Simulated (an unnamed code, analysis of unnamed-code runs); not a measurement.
# Lu_Cd in monolayer CdPS3: energy, spin and levels, part 2 of 3

We look for the structure, spin, formation energy and gap states of neutral Lu_Cd in monolayer CdPS3. Model: a cell of 40 host atoms with 1 Cd taken out and 1 Lu put in.

unnamed code; plane-wave PAW DFT, PBEsol; supercells relaxed in a periodic cell with vacuum, the primitive cell and the final single points with the Coulomb interaction cut along the normal.

So far. Step 4 (Band edges against the vacuum level): The band edges were searched for over the zone, on the density of this mesh. The valence top lies 6.10 eV and the conduction bottom 4.12 eV below the vacuum level: a gap of 1.98 eV.

### Step 5. Relaxing the neutral defect

Level of this step: plane-wave PAW DFT, PBEsol, fully periodic cell with vacuum; relaxation of a defect in a monolayer at fixed charge, a uniform background where charged (unnamed code).

Atoms start from random displacements, so no symmetry is imposed. The relaxation runs in a plain periodic cell, 17 Å high against 34 Å with the cut-off, with 14 Å between the perfect sheet and its image; that is cheaper, but a defect with a dipole feels the field of its images there. The electron count is odd, and the moment is held at 1 μB.

Contents of q0_M1.relax/input.yaml:

```yaml
crystal:
  lattice:
    - [12.35858657, 0.00051558, 0.0]
    - [-6.17846731, 10.70332676, 0.0]
    - [0.0, 0.0, 17.0]
  atoms:
    - { symbol: Cd, position: [0.1666468, 0.33339285, 0.5] }
    - { symbol: Cd, position: [0.33339285, 0.1666468, 0.5] }
    - { symbol: P, position: [-7.413e-05, -7.413e-05, 0.56575249] }
    - { symbol: P, position: [0.00011378, 0.00011378, 0.43424751] }
    - { symbol: S, position: [0.15797488, 0.49987105, 0.59934391] }
    - { symbol: S, position: [0.34177205, 0.34177205, 0.59921952] }
    - { symbol: S, position: [0.49987105, 0.15797488, 0.59934391] }
    - { symbol: S, position: [0.0001686, 0.34206477, 0.40065609] }
    - { symbol: S, position: [0.1582676, 0.1582676, 0.40078048] }
    - { symbol: S, position: [0.34206477, 0.0001686, 0.40065609] }
    - { symbol: Cd, position: [0.1666468, 0.83339285, 0.5] }
    - { symbol: Lu, position: [0.33339285, 0.6666468, 0.5] }
    - { symbol: P, position: [-7.413e-05, 0.49992587, 0.56575249] }
    - { symbol: P, position: [0.00011378, 0.50011378, 0.43424751] }
    - { symbol: S, position: [0.15797488, 0.99987105, 0.59934391] }
    - { symbol: S, position: [0.34177205, 0.84177205, 0.59921952] }
    - { symbol: S, position: [0.49987105, 0.65797488, 0.59934391] }
    - { symbol: S, position: [0.0001686, 0.84206477, 0.40065609] }
    - { symbol: S, position: [0.1582676, 0.6582676, 0.40078048] }
    - { symbol: S, position: [0.34206477, 0.5001686, 0.40065609] }
    - { symbol: Cd, position: [0.6666468, 0.33339285, 0.5] }
    - { symbol: Cd, position: [0.83339285, 0.1666468, 0.5] }
    - { symbol: P, position: [0.49992587, -7.413e-05, 0.56575249] }
    - { symbol: P, position: [0.50011378, 0.00011378, 0.43424751] }
    - { symbol: S, position: [0.65797488, 0.49987105, 0.59934391] }
    - { symbol: S, position: [0.84177205, 0.34177205, 0.59921952] }
    - { symbol: S, position: [0.99987105, 0.15797488, 0.59934391] }
    - { symbol: S, position: [0.5001686, 0.34206477, 0.40065609] }
    - { symbol: S, position: [0.6582676, 0.1582676, 0.40078048] }
    - { symbol: S, position: [0.84206477, 0.0001686, 0.40065609] }
    - { symbol: Cd, position: [0.6666468, 0.83339285, 0.5] }
    - { symbol: Cd, position: [0.83339285, 0.6666468, 0.5] }
    - { symbol: P, position: [0.49992587, 0.49992587, 0.56575249] }
    - { symbol: P, position: [0.50011378, 0.50011378, 0.43424751] }
    - { symbol: S, position: [0.65797488, 0.99987105, 0.59934391] }
    - { symbol: S, position: [0.84177205, 0.84177205, 0.59921952] }
    - { symbol: S, position: [0.99987105, 0.65797488, 0.59934391] }
    - { symbol: S, position: [0.5001686, 0.84206477, 0.40065609] }
    - { symbol: S, position: [0.6582676, 0.6582676, 0.40078048] }
    - { symbol: S, position: [0.84206477, 0.5001686, 0.40065609] }
basis:
  ecutwfc: 420
  xc_grid: 2
hamiltonian:
  xc: pbesol
kpoints:
  mp_grid: { grid: [1, 1, 1] }
magnetization:
  spin_polarized: true
  initial_magnetization: 1
  spin_locking: { lock_magnetization: hard }
scf:
  occupations: { method: fixed }
  max_iter: 100
output:
  forces: true
relax:
  f_tol: 0.03
  max_steps: 80
  random_displacement: { amplitude: 0.08, seed: 9473 }
```

The run is started by

```bash
$ dft run input.yaml --threads 4 --pin off --max-ram 10362MiB --backend cpu --events-out ev --progress --plain --runs-dir out
```

Numbers of over 12 decimals in the logs are rounded to 6 here.

The program printed:

```text
[...]
Crystal: 40 atoms, lattice volume = 2248.780 Å³
Basis set: ecut = 420 eV, 43983 PW (Γ), exchange–correlation on 180×180×240 points (8 copies of the dense FFT grid, shifted against one another)
Bands: 215, of which v1, the nominal top of the filled ones, is band 175 counted from 1 (174 counted from 0)
Symmetry: 1 space group operations
k-points: 1
[...]
Starting moments: Σ|m| = 1 μB on 40 of 40 sites
[...]
SCF iter   1: F=—  HF=-99081.683193 eV  |F-HF|=—  |Δ(HF+E_count)|=         —  Δρ=1.37e-2 (↑1.35e-2 ↓1.37e-2)  dr2=2.27e1  dr2_m=1.17e-2  M=1.000 μB ∫|m|=1.003 μB  β_m=0.30  ethr=3.10e-3  ⟨swp⟩=6.0  Hψ=1597  notcnv=0  defer=75
[...]
spin=Collinear: Resta preconditioning applied to the charge; magnetization (m = ρ↑ − ρ↓) channel mixes plain (no charge-response kernel on spin).
SCF iter   2: F=—  HF=-99076.645806 eV  |F-HF|=—  |Δ(HF+E_count)|=    5.04e0  Δρ=8.77e-3 (↑8.55e-3 ↓8.77e-3)  dr2=7.11e0  dr2_m=6.40e-3  M=1.000 μB ∫|m|=1.009 μB  β_m=0.49  ethr=3.10e-3  ⟨swp⟩=3.0  Hψ=574  notcnv=0  defer=74
[...]
SCF iter   9: F=-99074.729387 eV  HF=-99074.729389 eV  |F-HF|=2.21e-6  |Δ(HF+E_count)|=   9.85e-7  Δρ=8.13e-6 (↑7.30e-6 ↓8.13e-6)  dr2=7.14e-6  dr2_m=2.87e-8  M=1.000 μB ∫|m|=1.119 μB  ethr=6.45e-9  ⟨swp⟩=3.5  Hψ=1789  notcnv=0
SCF 1 converged in 9 iterations: F = -99074.729387 eV  dr2 = 7.14e-6
[...]
relax step   1: F+E_penalty+E_count = -99074.72938652 eV  Δ(F+E_penalty+E_count) = +0.000e0 eV  max|allowed force component| = 3.144e0 eV/Å  Δτ_max = 0.0000 Å  (9 SCF iters, dr2 threshold 2.25e-5 eV, accepted)
[...]
relax step   2: F+E_penalty+E_count = -99076.04320476 eV  Δ(F+E_penalty+E_count) = -1.314e0 eV  max|allowed force component| = 9.482e-1 eV/Å  Δτ_max = 0.1981 Å  (8 SCF iters, dr2 threshold 1.00e-4 eV, accepted)
relax step   3: F+E_penalty+E_count = -99076.38653965 eV  Δ(F+E_penalty+E_count) = -3.433e-1 eV  max|allowed force component| = 9.864e-2 eV/Å  Δτ_max = 0.1260 Å  (7 SCF iters, dr2 threshold 5.62e-5 eV, accepted)
[...]
relax step   4: F+E_penalty+E_count = -99076.39367843 eV  Δ(F+E_penalty+E_count) = -7.139e-3 eV  max|allowed force component| = 2.264e-2 eV/Å  Δτ_max = 0.0290 Å  (9 SCF iters, accepted)
SCF converged after 9 iterations
Stability checked in part: among states of this total moment the steps that led to this state did not find it unstable. No probe was made; neither looks for a lower state of another moment (fixed_total_moment; see scf.lower_state_search)
Magnetization: 1.0000 μB (175.0000 up, 174.0000 down)
Absolute magnetization: 1.1347 μB (∫|ρ↑−ρ↓|, with the PAW one-centre terms)
[...]
Per-site moments (μB) at R_I (Å): [(0.023100, 1.102647), (0.019541, 1.104961), (0.011057, 0.841035), [... 37 left out ...]
Free energy (F): -99076.393678 eV
[...]
Internal energy: -99076.393678 eV  (E = F + TS)
E sigma→0 (E₀):  -99076.393678 eV
Fermi energy:    0.682197 (↑ 0.682197, ↓ -1.466123) eV
[...]
--- Forces (eV/Å), atoms counted from 1 ---
  atom   1  Cd     0.00057172    -0.00289284    -0.00025328
  atom   2  Cd     0.00374318     0.00357355    -0.00673164
  atom   3  P     -0.00775913     0.00939891    -0.00326975
  atom   4  P     -0.01177933     0.01741930    -0.00710030
  atom   5  S     -0.00292452    -0.00273609     0.00000462
  atom   6  S     -0.00380981     0.00287053     0.00425973
  atom   7  S      0.00966957    -0.00804597     0.00575750
  atom   8  S     -0.00330396     0.01493523     0.00054561
  atom   9  S      0.00222551    -0.02264178    -0.00898319
  atom  10  S      0.00893383    -0.00737162    -0.00235181
  atom  11  Cd     0.01558350    -0.01481742    -0.00102857
  atom  12  Lu    -0.00611252     0.00684416    -0.00366873
  atom  13  P     -0.00669270    -0.00437378     0.00389968
  atom  14  P      0.00145693     0.00015974     0.00489724
  atom  15  S     -0.01137483     0.00547901     0.00612672
  atom  16  S     -0.00459272    -0.00093114    -0.00293480
  atom  17  S      0.00085019     0.00351021     0.00680493
  atom  18  S      0.00534542     0.00571032    -0.00167442
  atom  19  S      0.00080246    -0.01017660     0.00209183
  atom  20  S      0.01340602    -0.00552567     0.00540797
  atom  21  Cd     0.00495510     0.00234987    -0.00078772
  atom  22  Cd    -0.00757352     0.00307788    -0.00238322
  atom  23  P     -0.00206460    -0.00635413    -0.00360188
  atom  24  P     -0.00429256     0.00094920    -0.00741426
[...]
atom  33  P      0.01541482    -0.00199665    -0.00146621
  atom  34  P      0.00053883    -0.00152599    -0.00121774
  atom  35  S     -0.01261672     0.00421478     0.00452834
  atom  36  S      0.00623398     0.01479663     0.00867318
  atom  37  S     -0.00049219    -0.00633978     0.00073953
  atom  38  S     -0.00078282    -0.00534626     0.00266323
  atom  39  S      0.00032203     0.00415771    -0.00050631
  atom  40  S      0.00847133     0.00121225    -0.00235726
  max |Σ_I F_I| component: 5.18e-6 eV/Å
--- Relaxed structure (4 steps of the walk, 4 accepted, 0 SCFs on fresh bases) ---
  F+E_penalty+E_count = -99076.39367843 eV   max|allowed force component| = 2.264e-2 eV/Å
  atoms:
    - { symbol: Cd, position: [0.161945, 0.326293, 0.499254] }
    - { symbol: Cd, position: [0.331811, 0.165399, 0.500286] }
    - { symbol: P, position: [-0.001811, -0.002083, 0.566030] }
    - { symbol: P, position: [-0.001640, -0.001839, 0.433202] }
    - { symbol: S, position: [0.157495, 0.501463, 0.596074] }
    - { symbol: S, position: [0.338423, 0.338030, 0.598563] }
    - { symbol: S, position: [0.500155, 0.157790, 0.600490] }
    - { symbol: S, position: [-0.003084, 0.337486, 0.400004] }
    - { symbol: S, position: [0.157307, 0.156285, 0.399982] }
    - { symbol: S, position: [0.339269, 0.000691, 0.400847] }
    - { symbol: Cd, position: [0.162104, 0.835070, 0.499132] }
    - { symbol: Lu, position: [0.331493, 0.665713, 0.499133] }
    - { symbol: P, position: [-0.005096, 0.498978, 0.564794] }
    - { symbol: P, position: [-0.005218, 0.494461, 0.432617] }
    - { symbol: S, position: [0.157017, 0.998707, 0.599529] }
    - { symbol: S, position: [0.342261, 0.839480, 0.596596] }
    - { symbol: S, position: [0.494934, 0.654892, 0.596333] }
    - { symbol: S, position: [-0.002986, 0.839263, 0.399424] }
    - { symbol: S, position: [0.157464, 0.655074, 0.401873] }
    - { symbol: S, position: [0.341648, 0.501682, 0.402111] }
    - { symbol: Cd, position: [0.664508, 0.331907, 0.499307] }
    - { symbol: Cd, position: [0.831917, 0.165170, 0.499348] }
    - { symbol: P, position: [0.502690, 0.002205, 0.565863] }
    - { symbol: P, position: [0.498039, 0.002363, 0.433725] }
    - { symbol: S, position: [0.655262, 0.497012, 0.600188] }
    - { symbol: S, position: [0.839407, 0.340998, 0.599567] }
    - { symbol: S, position: [0.997567, 0.156083, 0.599361] }
    - { symbol: S, position: [0.498939, 0.340765, 0.398772] }
    - { symbol: S, position: [0.655971, 0.157797, 0.398921] }
    - { symbol: S, position: [0.840505, -0.000800, 0.399597] }
    - { symbol: Cd, position: [0.670887, 0.834419, 0.499385] }
    - { symbol: Cd, position: [0.831151, 0.664134, 0.499190] }
    - { symbol: P, position: [0.497304, 0.494661, 0.565460] }
    - { symbol: P, position: [0.501652, 0.498910, 0.433298] }
    - { symbol: S, position: [0.659572, 0.999813, 0.598335] }
    - { symbol: S, position: [0.840207, 0.838831, 0.599209] }
    - { symbol: S, position: [0.997033, 0.657813, 0.597921] }
    - { symbol: S, position: [0.495727, 0.839892, 0.402358] }
    - { symbol: S, position: [0.658561, 0.657562, 0.400289] }
    - { symbol: S, position: [0.839027, 0.496862, 0.398268] }
```

The job ended after 51 s (4 threads of Intel Xeon 6975P-C (Granite Rapids), shared host; peak memory 3.1 GiB; 3.2 min of CPU time).

In the next tables energies count from the displaced start, and moves from the positions in the input.

Step by step:

```csv
step,energy less that of the first step (eV),largest force component (eV/Å)
1,0.0000,3.1445
2,-1.3138,0.9482
3,-1.6572,0.0986
4,-1.6643,0.0226
```

The atoms that moved most (Å, from the sites as typed, ahead of the random displacement, the mean shift of all atoms taken out):

```csv
atom,dx,dy,dz,length
Cd31,0.059,0.027,0.000,0.065
Cd11,-0.054,0.034,-0.004,0.064
Cd1,-0.002,-0.060,-0.002,0.060
S5,-0.003,0.034,-0.045,0.056
P23,0.033,0.041,0.013,0.054
S17,-0.029,-0.017,-0.040,0.053
P14,-0.018,-0.044,-0.017,0.051
S38,-0.029,-0.007,0.040,0.050
```

The relaxed structure:

```xyz
40
Lattice="12.3586 0.0005 0.0000 -6.1785 10.7033 0.0000 0.0000 0.0000 17.0000" Properties=species:S:1:pos:R:3
Cd   -0.0146    3.4925    8.4873
Cd    3.0788    1.7705    8.5049
P    -0.0095   -0.0223    9.6225
P    -0.0089   -0.0197    7.3644
S    -1.1519    5.3674   10.1333
S     2.0939    3.6182   10.1756
S     5.2063    1.6891   10.2083
S    -2.1233    3.6122    6.8001
S     0.9785    1.6729    6.7997
S     4.1886    0.0076    6.8144
Cd   -3.1561    8.9381    8.4852
Lu   -0.0163    7.1255    8.4853
P    -3.1459    5.3407    9.6015
P    -3.1195    5.2924    7.3545
S    -4.2300   10.6896   10.1920
S    -0.9568    8.9854   10.1421
S     2.0705    7.0098   10.1377
S    -5.2223    8.9829    6.7902
S    -2.1013    7.0116    6.8318
S     1.1227    5.3698    6.8359
Cd    6.1617    3.5528    8.4882
Cd    9.2608    1.7683    8.4889
P     6.1989    0.0239    9.6197
P     6.1405    0.0255    7.3733
S     5.0273    5.3200   10.2032
S     8.2670    3.6502   10.1926
S    11.3642    1.6711   10.1891
S     4.0608    3.6476    6.7791
S     7.1319    1.6893    6.7817
S    10.3924   -0.0081    6.7932
Cd    3.1358    8.9314    8.4896
Cd    6.1685    7.1089    8.4862
P     3.0897    5.2948    9.6128
P     3.1172    5.3403    7.3661
S     1.9741   10.7017   10.1717
S     5.2011    8.9787   10.1865
S     8.2576    7.0413   10.1647
S     0.9372    8.9899    6.8401
S     4.0762    7.0384    6.8049
S     7.2993    5.3185    6.7706
```

Neighbours of the ideal centre at the end:

```csv
atom,distance (Å)
Lu12,0.025
S17,2.642
S16,2.653
S38,2.659
S5,2.669
S20,2.673
S19,2.687
Cd31,3.612
Cd11,3.636
Cd1,3.643
```

With the common shift of the atoms taken out, the largest displacement is 0.06 Å, and the sheet with its defect is 0.06 Å thicker than the perfect one.

[end of part 2 of 3]

[Logs are printed without paths, hosts, clocks, repeated set-up lines and the standing remarks that a program may print on its own settings, such as how far it seeks lower states.]

[Hosts, paths, dates, database ids (printed as entryN), source tags and the programs' standing remarks are cut or masked in the printed files.]

[Maps of the electrostatic potential energy from the unnamed code leave out the sawtooth potential of an applied field or a dipole correction, so their vacuum need not be flat.]
